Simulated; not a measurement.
## ZrO2 (Cubic zirconia, Fm-3m): mode 7 T2g against volume, fitted and tested on a withheld row

The database entry behind the starting cell differs from later determinations by our own check (about 0.5 % short), so it need not match the best structure at ambient conditions.

System: ZrO2 (Cubic zirconia, Fm-3m), 2 O and 1 Zr in the cell. From the study “Phonons of ZrO2 (Cubic zirconia, Fm-3m) against volume”.

Method: DFT LDA, scalar-relativistic, plane waves, PAW; PAW set soft_1. Settings shared by all rows: cutoff 420 eV, 8×8×8 k-mesh. These are harmonic frequencies at zero temperature: anharmonic shifts, linewidths and thermal expansion are left out. The PAW files were made for PBE; the program adapts parts of them to the functional of the run, but their partial waves stay those of PBE, an approximation that was not tested in this session. Only the zone centre was solved, so an instability at another wavevector cannot show here.

Without the LO-TO term; each mode is tracked from rest by its pattern, and modes that stay within 0.3 cm⁻¹ of each other stand once; shape and atoms are relaxed in each cell where symmetry leaves them free.

Computed values, one withheld:

| volume (Å³/atom) | mode 7 T2g (cm⁻¹) |
| --- | --- |
| 9.5247 | ? |
| 9.7364 | 656.8 |
| 9.948 | 636.5 |
| 10.16 | 617.0 |
| 10.371 | 598.3 |
| 10.477 | 589.2 |
| 10.583 | 580.3 |
| 10.795 | 563.0 |
| 11.006 | 546.4 |
| 11.218 | 530.4 |

Q: What mode 7 T2g should the row at volume = 9.5247 Å³/atom hold? Fit a suitable law to the other rows.

**Law.** A mode obeys ln ω = const − γ ln V where its Grüneisen parameter γ is constant; over this range γ drifts, so a cubic in u = ln(V/10.477) is fitted. In symbols, ln ω = c0 + c1 u + c2 u² + c3 u³, with mode 7 T2g in cm⁻¹.

**Fit.** Least squares on 9 rows gives c0 = 6.3788, c1 = -1.511, c2 = -0.40882 and c3 = -0.063645.

| volume (Å³/atom) | ln ω | computed | fit | computed − fit |
| --- | --- | --- | --- | --- |
| 9.7364 | 6.4874 | 656.8 | 656.81 | -0.01 |
| 9.948 | 6.4560 | 636.5 | 636.51 | -0.01 |
| 10.16 | 6.4249 | 617.0 | 616.98 | 0.02 |
| 10.371 | 6.3941 | 598.3 | 598.32 | -0.02 |
| 10.477 | 6.3788 | 589.2 | 589.22 | -0.02 |
| 10.583 | 6.3635 | 580.3 | 580.30 | 0.00 |
| 10.795 | 6.3333 | 563.0 | 562.98 | 0.02 |
| 11.006 | 6.3034 | 546.4 | 546.41 | -0.01 |
| 11.218 | 6.2736 | 530.4 | 530.39 | 0.01 |

At u = 0 the slope gives γ = −c1 = 1.51, and γ changes by −2 c2 = 0.818 per unit of ln V.

**Prediction.** At volume = 9.5247 Å³/atom, the fit gives ln ω = 6.5191, so the law predicts 677.99 cm⁻¹. The computed value is 677.9 cm⁻¹, 0.09 below the prediction (under 0.1 % of it). The row lies beyond the fitted rows, so this is an extrapolation.

Wall times in the study that this comes from, which may hold more runs than are used here (LDA, ZrO2, 3 atoms, k-mesh 8×8×8, cutoff 420 eV), all on 4 threads of Arm Neoverse N1, shared host:

| run | runs | wall time |
| --- | --- | --- |
| cell relaxation | 2 | 1.2 to 3.7 s each |
| DFPT phonons and Raman tensors | 1 | 2.3 min |
| SCF | 9 | 0.62 to 0.67 s each |
| DFPT phonons | 9 | 9.9 to 20 s each |

[Hosts, paths, dates, database ids (printed as entryN), source tags and the programs' standing remarks are cut or masked in the printed files.]
